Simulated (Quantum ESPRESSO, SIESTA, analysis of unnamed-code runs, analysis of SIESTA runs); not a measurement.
## V_S in K2S (Fm-3m): how far do the levels depend on the basis and the mesh? (SIESTA)

Question: at which Fermi levels does V_S in K2S (Fm-3m) change its charge, and how much of the answer depends on the basis and the mesh? The model is a cell of 54 host atoms with 1 S taken out.

Program: SIESTA 5.4.2. Level of theory: SIESTA numerical-orbital DFT, PBEsol, DZP basis, PseudoDojo 0.4.1 potentials converted to PSML; charged supercells in a uniform background, point-charge correction with alignment at far sites. Results are calculated unless marked as measured.

This is a report of a sequence of runs, with most program output left out.

## Step 1: The starting structure

The cell holds 53 atoms: 36 K and 17 S. Its edges and angles: a = 10.485 Å, b = 15.727 Å, c = 15.727 Å, α = 60.0°, β = 60.0°, γ = 60.0°. It derives from K2S (space group Fm-3m). Nearest the centre at fractional (0.500, 0.333, 0.667): K7 at 3.21 Å, K13 at 3.21 Å, K31 at 3.21 Å, K17 at 3.21 Å, K41 at 3.21 Å, K35 at 3.21 Å, K4 at 3.21 Å, K44 at 3.21 Å.

Structure file:

```xyz
53
Lattice="0.0000 7.4139 7.4139 11.1208 0.0000 11.1208 11.1208 11.1208 0.0000" Properties=species:S:1:pos:R:3 pbc="T T T"
K     5.5604    5.5604    5.5604
K     1.8535    1.8535    1.8535
S     0.0000    0.0000    0.0000
K     9.2673    9.2673    5.5604
K     5.5604    5.5604    1.8535
S     3.7069    3.7069    0.0000
K    12.9743   12.9743    5.5604
K     9.2673    9.2673    1.8535
S     7.4139    7.4139    0.0000
K     9.2673    5.5604    9.2673
K     5.5604    1.8535    5.5604
S     3.7069    0.0000    3.7069
K    12.9743    9.2673    9.2673
K     9.2673    5.5604    5.5604
S     7.4139    3.7069    3.7069
K    16.6812   12.9743    9.2673
K    12.9743    9.2673    5.5604
S    11.1208    7.4139    3.7069
K    12.9743    5.5604   12.9743
K     9.2673    1.8535    9.2673
S     7.4139    0.0000    7.4139
K    16.6812    9.2673   12.9743
K    12.9743    5.5604    9.2673
S    11.1208    3.7069    7.4139
K    20.3882   12.9743   12.9743
K    16.6812    9.2673    9.2673
S    14.8278    7.4139    7.4139
K     5.5604    9.2673    9.2673
K     1.8535    5.5604    5.5604
S     0.0000    3.7069    3.7069
K     9.2673   12.9743    9.2673
K     5.5604    9.2673    5.5604
S     3.7069    7.4139    3.7069
K    12.9743   16.6812    9.2673
K     9.2673   12.9743    5.5604
S     7.4139   11.1208    3.7069
K     9.2673    9.2673   12.9743
K     5.5604    5.5604    9.2673
S     3.7069    3.7069    7.4139
K    12.9743   12.9743   12.9743
K     9.2673    9.2673    9.2673
S     7.4139    7.4139    7.4139
K    16.6812   16.6812   12.9743
K    12.9743   12.9743    9.2673
K    12.9743    9.2673   16.6812
K     9.2673    5.5604   12.9743
S     7.4139    3.7069   11.1208
K    16.6812   12.9743   16.6812
K    12.9743    9.2673   12.9743
S    11.1208    7.4139   11.1208
K    20.3882   16.6812   16.6812
K    16.6812   12.9743   12.9743
S    14.8278   11.1208   11.1208
```

Known beforehand: the electronic dielectric constant, 3.17, and the static one, 6.18, from a response run on this crystal (DFPT, PBEsol, Quantum ESPRESSO) at that run's own cell.

The cell's shortest repeat is 10.5 Å.

The primitive cell was relaxed at this level beforehand, to 101.88 Å³.

The defect-free supercell was relaxed beforehand, from displaced atoms: they ended at most 0.02 Å from the sites they started about, so the symmetric structure holds.

## Step 2: Band edges

Levels are counted from the valence top, which comes from the unit cell, dense mesh; the energy of the host comes from the defect-free supercell at the defects' own k-points, so that the host's part of the sampling error cancels.

Contents of host.fdf:

```
SystemName                      K2S
SystemLabel                     host
NumberOfSpecies                 2
NumberOfAtoms                   3
%block ChemicalSpeciesLabel
  1   19 K
  2   16 S
%endblock ChemicalSpeciesLabel
LatticeConstant                 1.0 Ang
%block LatticeVectors
     0.000000000     3.706939000     3.706939000
     3.706939000     0.000000000     3.706939000
     3.706939000     3.706939000     0.000000000
%endblock LatticeVectors
AtomicCoordinatesFormat         Fractional
%block AtomicCoordinatesAndAtomicSpecies
     0.749999933     0.749999933     0.749999933  1
     0.250000067     0.250000067     0.250000067  1
     0.000000000     0.000000000     0.000000000  2
%endblock AtomicCoordinatesAndAtomicSpecies
%block kgrid.MonkhorstPack
    8   0   0  0.00
    0   8   0  0.00
    0   0   8  0.00
%endblock kgrid.MonkhorstPack
XC.Functional                   GGA
XC.Authors                      PBEsol
PAO.BasisSize                   DZP
PAO.EnergyShift                 0.005 Ry
Mesh.Cutoff                     300 Ry
OccupationFunction              FD
ElectronicTemperature           0.01 eV
MaxSCFIterations                150
SCF.MustConverge                true
SCF.Mixer.Method                Pulay
SCF.Mixer.Weight                0.2
SCF.Mixer.History               10
SCF.DM.Tolerance                1.0e-4
SCF.H.Tolerance                 1.0e-3 eV
WriteForces                     true
Charge.Mulliken                 end
```

Command:

```bash
OMP_NUM_THREADS=1 siesta host.fdf > host.out
```

Run time: 12 s. Hardware: 1 MPI rank of Intel Xeon 6975P-C (Granite Rapids), shared host; peak memory 0.24 GiB.

The gap at this level is 2.10 eV.

Test of the sampling: at one point at (¼, ¼, ¼) the host's energy lies under 1 meV an atom above its value on the primitive cell's dense mesh, close enough for the relaxations.

## Step 3: Relaxing each charge state

Each state starts from the atoms near the defect displaced at random, so that no symmetry of the ideal site is imposed. An odd electron count needs spin polarisation, and the total moment is held fixed to keep the state apart from its neighbours in spin. Basis functions without a nucleus stand at the vacant site, for electrons that may collect there. Charge −1 is shown in full.

Contents of defect.fdf:

```
SystemName                      K36S17
SystemLabel                     defect
NumberOfSpecies                 3
NumberOfAtoms                   54
%block ChemicalSpeciesLabel
  1   19 K
  2   16 S
  3  -16 S_ghost
%endblock ChemicalSpeciesLabel
LatticeConstant                 1.0 Ang
%block LatticeVectors
     0.000000000     7.413878000     7.413878000
    11.120817000     0.000000000    11.120817000
    11.120817000    11.120817000     0.000000000
%endblock LatticeVectors
AtomicCoordinatesFormat         Fractional
%block AtomicCoordinatesAndAtomicSpecies
     0.374999966     0.249999978     0.249999978  1
     0.125000034     0.083333356     0.083333356  1
     0.000000000     0.000000000     0.000000000  2
     0.378303765     0.252291236     0.580995397  1
     0.125000034     0.083333356     0.416666689  1
     0.000000000     0.000000000     0.333333333  2
     0.375586814     0.247104141     0.919985249  1
     0.125000034     0.083333356     0.750000022  1
     0.000000000     0.000000000     0.666666667  2
     0.374999966     0.583333311     0.249999978  1
     0.125000034     0.416666689     0.083333356  1
     0.000000000     0.333333333     0.000000000  2
     0.373826738     0.582007458     0.581592392  1
     0.125000034     0.416666689     0.416666689  1
     0.000000000     0.333333333     0.333333333  2
     0.374999966     0.583333311     0.916666644  1
     0.129560175     0.416556893     0.746709070  1
     0.000000000     0.333333333     0.666666667  2
     0.374999966     0.916666644     0.249999978  1
     0.125000034     0.750000022     0.083333356  1
     0.000000000     0.666666667     0.000000000  2
     0.374999966     0.916666644     0.583333311  1
     0.125000034     0.750000022     0.416666689  1
     0.000000000     0.666666667     0.333333333  2
     0.374999966     0.916666644     0.916666644  1
     0.125000034     0.750000022     0.750000022  1
     0.000000000     0.666666667     0.666666667  2
     0.874999966     0.249999978     0.249999978  1
     0.625000034     0.083333356     0.083333356  1
     0.500000000     0.000000000     0.000000000  2
     0.874779108     0.246385510     0.585050769  1
     0.625000034     0.083333356     0.416666689  1
     0.500000000     0.000000000     0.333333333  2
     0.874999966     0.249999978     0.916666644  1
     0.619994394     0.083179913     0.752962462  1
     0.500000000     0.000000000     0.666666667  2
     0.874999966     0.583333311     0.249999978  1
     0.625000034     0.416666689     0.083333356  1
     0.500000000     0.333333333     0.000000000  2
     0.874999966     0.583333311     0.583333311  1
     0.628972062     0.418048940     0.415910624  1
     0.500000000     0.333333333     0.333333333  2
     0.874999966     0.583333311     0.916666644  1
     0.627989669     0.413535342     0.752270490  1
     0.874999966     0.916666644     0.249999978  1
     0.625000034     0.750000022     0.083333356  1
     0.500000000     0.666666667     0.000000000  2
     0.874999966     0.916666644     0.583333311  1
     0.625000034     0.750000022     0.416666689  1
     0.500000000     0.666666667     0.333333333  2
     0.874999966     0.916666644     0.916666644  1
     0.625000034     0.750000022     0.750000022  1
     0.500000000     0.666666667     0.666666667  2
     0.500000000     0.333333333     0.666666667  3
%endblock AtomicCoordinatesAndAtomicSpecies
%block kgrid.MonkhorstPack
    1   0   0  0.25
    0   1   0  0.25
    0   0   1  0.25
%endblock kgrid.MonkhorstPack
XC.Functional                   GGA
XC.Authors                      PBEsol
PAO.BasisSize                   DZP
PAO.EnergyShift                 0.005 Ry
Mesh.Cutoff                     300 Ry
NetCharge                       -1.0
Spin                            polarized
%block DM.InitSpin
     7   0.200
    13   0.200
    17   0.200
    31   0.200
    41   0.200
%endblock DM.InitSpin
Spin.Fix                        true
Spin.Total                      1.0
OccupationFunction              FD
ElectronicTemperature           0.01 eV
MaxSCFIterations                150
SCF.MustConverge                true
SCF.Mixer.Method                Pulay
SCF.Mixer.Weight                0.1
SCF.Mixer.History               10
SCF.DM.Tolerance                3.0e-4
SCF.H.Tolerance                 3.0e-3 eV
WriteForces                     true
Charge.Mulliken                 end
SaveRho                         true
SaveElectrostaticPotential      true
Charge.Hirshfeld                end
Charge.Voronoi                  end
MD.TypeOfRun                    Broyden
MD.Steps                        90
MD.MaxForceTol                  0.04 eV/Ang
MD.MaxDispl                     0.15 Ang
WriteCoorStep                   true
AtomCoorFormatOut               Fractional
%block Geometry.Constraints
  atom [54]
%endblock Geometry.Constraints
```

Command:

```bash
OMP_NUM_THREADS=1 siesta defect.fdf > defect.out
```

Elapsed: 17 min, on 1 MPI rank; peak memory 1.4 GiB.

The steps and moves of this run count from the displaced start.

Step by step:

```
step  energy less that of the first step (eV)  largest force (eV/Å)
   0                                   0.0000                0.2905
   1                                  -0.0115                0.2748
   2                                  -0.0986                0.0843
   3                                  -0.0980                0.0986
   4                                  -0.1211                0.0284
```

The atoms that moved most (Å):

| atom | dx | dy | dz | length |
| --- | --- | --- | --- | --- |
| K17 | 0.083 | -0.047 | -0.088 | 0.129 |
| K4 | -0.064 | -0.057 | -0.096 | 0.129 |
| K13 | 0.085 | -0.026 | 0.083 | 0.122 |
| K41 | -0.069 | -0.082 | 0.029 | 0.111 |
| K31 | -0.035 | 0.047 | 0.093 | 0.110 |
| K35 | -0.082 | 0.064 | -0.033 | 0.109 |
| K44 | 0.066 | 0.018 | 0.070 | 0.098 |
| K7 | 0.062 | 0.034 | -0.040 | 0.081 |

The atoms nearest to the centre after the run:

```csv
atom,distance (Å)
K17,3.297
K13,3.306
K4,3.308
K31,3.309
K44,3.314
K35,3.315
K41,3.324
K7,3.332
```

Energies on the run's own zero. States near gap, by row:

```
spin  k  band  energy (eV)  filled by count
  up  0   210        -6.26                1
  up  0   211       -6.259                1
  up  0   212       -6.255                1
  up  0   213        -4.74                1
  up  0   214       -3.622                1
  up  0   215       -3.104                0
  up  0   216       -3.077                0
  up  0   217       -3.032                0
  up  0   218       -2.486                0
down  0   209       -6.257                1
down  0   210       -6.255                1
down  0   211       -6.255                1
down  0   212        -6.25                1
down  0   213       -4.588                1
down  0   214       -3.517                0
down  0   215       -3.032                0
down  0   216        -3.01                0
down  0   217       -2.959                0
```

Electrostatic potential energy in the bc plane at fractional x = 0.500, through the centre, with atoms of S within 0.45 Å of it. With pseudopotentials it is smooth inside the atoms' cores, unlike the true potential.

Values in eV, 13 rows by 16 columns, each cell a mean:
```
-32  -5  -4  -5  -6 -32 -13  -3  -5  -4 -24 -24  -3  -5  -4 -13
 -3  -3  -4  -8  -6  -3  -3  -3  -7  -7  -3  -3  -3  -5  -8  -4
 -4  -8  -6  -4  -4  -4  -6  -7  -4  -3  -3  -5  -8  -5  -3  -3
-12  -4  -6  -3  -2  -2  -3  -6  -4  -6 -24  -6  -6  -5  -3 -22
-46  -5  -4  -4  -2  -2  -2  -3  -4  -5 -42 -31  -3  -4  -3 -27
 -5  -3  -4  -8  -5  -3  -2  -4  -7  -7  -3  -4  -2  -6  -8  -3
 -4  -6  -5  -5  -5  -4  -6  -5  -4  -5  -4  -5  -6  -4  -5  -4
 -4  -6  -7  -3  -6  -6  -5  -8  -4  -4  -8  -4  -7  -5  -2  -8
-44  -4  -4  -3 -19 -55 -11  -4  -4  -7 -52 -27  -3  -4  -3 -38
-15  -3  -4  -7  -4 -14  -8  -3  -7  -5  -9 -13  -2  -6  -6  -5
 -3  -4  -4  -7  -6  -4  -4  -4  -6  -7  -4  -4  -4  -5  -7  -5
 -3  -8  -7  -3  -3  -3  -6  -8  -4  -2  -3  -4  -9  -5  -2  -3
-27  -3  -5  -3 -20 -40  -6  -4  -3  -8 -43 -14  -4  -4  -3 -36
```
Columns run along b (15.7 Å; values clipped at the 3rd and 97th percentile), rows up along c (15.7 Å). Atoms in or near the plane, at fractional coordinates: S at (0.00, 0.00), S at (0.00, 0.33), S at (0.00, 0.67), S at (0.33, 0.00), S at (0.33, 0.33), S at (0.67, 0.00), S at (0.67, 0.33), S at (0.67, 0.67).

Valence density in the bc plane at fractional x = 0.500, through the centre, with atoms of S within 0.45 Å of it. It is the smooth field of the valence electrons, not physical close to the nuclei.

Values in units of 1e-1 e/Å³, 13 rows by 16 columns, each cell a mean:
```
7.8 3.0 0.6 0.9 2.6 7.1 5.6 0.8 0.7 1.4 6.0 7.5 1.5 0.6 0.9 4.5
1.0 0.9 0.5 1.5 0.8 0.7 1.1 0.5 1.3 1.5 0.6 1.1 0.7 0.8 1.9 0.6
0.5 1.7 0.7 0.3 0.3 0.2 1.0 1.4 0.4 0.8 0.6 0.7 1.8 0.5 0.7 0.7
4.3 1.0 0.7 0.3 0.3 0.3 0.4 0.8 0.7 3.7 6.9 2.7 1.1 0.7 1.9 6.9
8.5 2.9 0.4 0.3 0.3 0.3 0.3 0.2 0.4 2.4 7.1 8.1 1.3 0.4 1.1 6.5
2.6 1.6 0.7 1.7 0.6 0.3 0.3 0.3 1.2 1.4 1.5 2.7 1.0 1.0 1.9 1.0
0.4 1.1 0.5 0.8 0.7 0.3 0.6 0.6 0.4 0.9 0.4 0.6 1.1 0.4 0.9 0.5
2.0 1.4 1.2 0.9 3.4 3.0 1.0 1.5 0.7 2.4 3.8 1.2 1.7 0.8 1.5 4.2
7.7 2.2 0.4 0.7 6.5 7.6 4.6 0.5 0.4 3.6 8.1 6.9 1.0 0.3 1.6 8.2
5.7 2.5 0.7 1.5 1.4 5.0 4.2 0.8 1.2 1.1 3.6 5.4 1.4 0.9 1.3 2.2
0.5 0.8 0.4 1.3 0.9 0.4 0.8 0.5 0.8 1.3 0.4 0.7 0.7 0.5 1.5 0.6
0.8 1.7 1.2 0.7 1.7 1.1 1.2 1.9 0.6 1.3 1.4 0.8 2.1 0.8 1.0 1.7
6.2 1.3 0.5 0.9 7.1 7.1 2.8 0.6 0.6 4.3 8.0 4.8 0.8 0.5 2.0 8.4
```
Columns run along b (15.7 Å), rows up along c (15.7 Å). Atoms in or near the plane, at fractional coordinates: S at (0.00, 0.00), S at (0.00, 0.33), S at (0.00, 0.67), S at (0.33, 0.00), S at (0.33, 0.33), S at (0.67, 0.00), S at (0.67, 0.33), S at (0.67, 0.67).

The states that were run, at one point at (¼, ¼, ¼), on 1 MPI rank of Intel Xeon 6975P-C (Granite Rapids), shared host:

| charge | moment (μB) | outcome | structures computed | largest displacement of a host atom from its site (Å) | lowest empty less highest filled level (eV) | time |
| --- | --- | --- | --- | --- | --- | --- |
| −1 | 1 | converged | 5 | 0.12 | 0.11 | 17 min |
| 0 | 0 | converged | 10 | 0.13 | 1.16 | 19 min |
| +1 | 1 | converged | 7 | 0.24 | 0.61 | 24 min |

Against the host's sites the lattice moves most at charge +1 (0.24 Å); the smallest move among the states is 0.12 Å.

## Step 4: Corrections and levels

A charged cell interacts with its images and the background. The point-charge term, screened by the static dielectric constant, takes that out, and the potential far from the defect is aligned with the host's. Chemical potentials: K (bcc) and S (S12 rings, Pnnm; not the stable S8 form), run alike.

By state, in eV; the first energy still holds the atoms taken out or put in:

```csv
charge,moment (μB),"energy over the host, electrons at the valence top",point-charge term,potential shift at far sites,its spread,correction
−1,1,305.778,0.267,0.116,0.063,0.150
0,0,303.087,0.000,-,-,0.000
+1,1,301.411,0.267,0.051,0.014,0.318
```

Potentials at atomic sites for charge −1, some of the atoms; distances and the model charge refer to the site on which the defect was built:

| atom | distance from that site (Å) | potential less the host's (eV) | point-charge model (eV) |
| --- | --- | --- | --- |
| K17 | 3.297 | -0.149 | 0.214 |
| K35 | 3.315 | -0.161 | 0.188 |
| S27 | 5.244 | -0.009 | -0.024 |
| S15 | 5.251 | -0.014 | -0.025 |
| K34 | 6.146 | 0.027 | -0.017 |
| K49 | 6.153 | 0.061 | -0.086 |
| K32 | 6.156 | 0.064 | -0.081 |
| K29 | 6.162 | 0.056 | -0.087 |
| S6 | 7.413 | 0.035 | -0.115 |
| K19 | 8.076 | 0.078 | -0.125 |
| S33 | 9.076 | 0.062 | -0.127 |

Over the charge states the far sites scatter by a standard deviation of up to 0.06 eV about the model once its mean shift is taken off, which is the uncertainty of the alignment.

Limit set by the element alone; other compounds of these elements are not counted. Chemical potentials from the elements' reference states: K 0.00 eV, S -3.03 eV. Formation energies (K-rich), with the Fermi level at the valence top and at the conduction bottom (gap 2.10 eV):

```csv
charge,at valence top (eV),at conduction bottom (eV),correction included (eV)
+1,-0.74,1.36,0.32
0,0.62,0.62,0.00
−1,3.46,1.36,0.15
```

(Fermi level (eV), lowest formation energy (eV)): (0.00, -0.74), (0.19, -0.55), (0.38, -0.36), (0.57, -0.17), (0.76, 0.03), (0.96, 0.22), (1.15, 0.41), (1.34, 0.60), (1.53, 0.62), (1.72, 0.62), (1.91, 0.62), (2.10, 0.62)

Limit set by the element alone; other compounds of these elements are not counted. Chemical potentials from the elements' reference states: S 0.00 eV, K -1.52 eV. Formation energies (S-rich), with the Fermi level at the valence top and at the conduction bottom (gap 2.10 eV):

```csv
charge,at valence top (eV),at conduction bottom (eV),correction included (eV)
+1,2.30,4.40,0.32
0,3.65,3.65,0.00
−1,6.50,4.39,0.15
```

| Fermi level (eV) | lowest formation energy (eV) |
| --- | --- |
| 0.00 | 2.30 |
| 0.19 | 2.49 |
| 0.38 | 2.68 |
| 0.57 | 2.87 |
| 0.76 | 3.06 |
| 0.96 | 3.25 |
| 1.15 | 3.44 |
| 1.34 | 3.63 |
| 1.53 | 3.65 |
| 1.72 | 3.65 |
| 1.91 | 3.65 |
| 2.10 | 3.65 |

So at this level: (+1/0) at 1.36 eV (1.68 without the correction) and (0/−1) at 2.84 eV (2.69 without the correction), in a gap of 2.10 eV. (0/−1) lies outside the gap, so the charge beyond is not the lowest at any Fermi level in the gap, within the error of the correction.

(Continued in part 2 of 2.)

[Logs are printed without paths, hosts, clocks, repeated set-up lines and the standing remarks that a program may print on its own settings, such as how far it seeks lower states.]

[Hosts, paths, dates, database ids (printed as entryN), source tags and the programs' standing remarks are cut or masked in the printed files.]

[For some hosts the program warned that the k-mesh of the response run may be too coarse for force constants and the static dielectric constant; such warnings are not shown here.]

[Charge tables in the logs are Mulliken or Hirshfeld populations, whose sizes and signs can differ; where basis functions stand at a vacancy, SIESTA counts their charge against the missing atom's valence.]

[In relaxation paths of CP2K, step 0 can be the structure after the first move, since the trajectory file begins there, and the last row can be the final structure solved once more.]

[This study's Quantum ESPRESSO runs used version 7.5.]
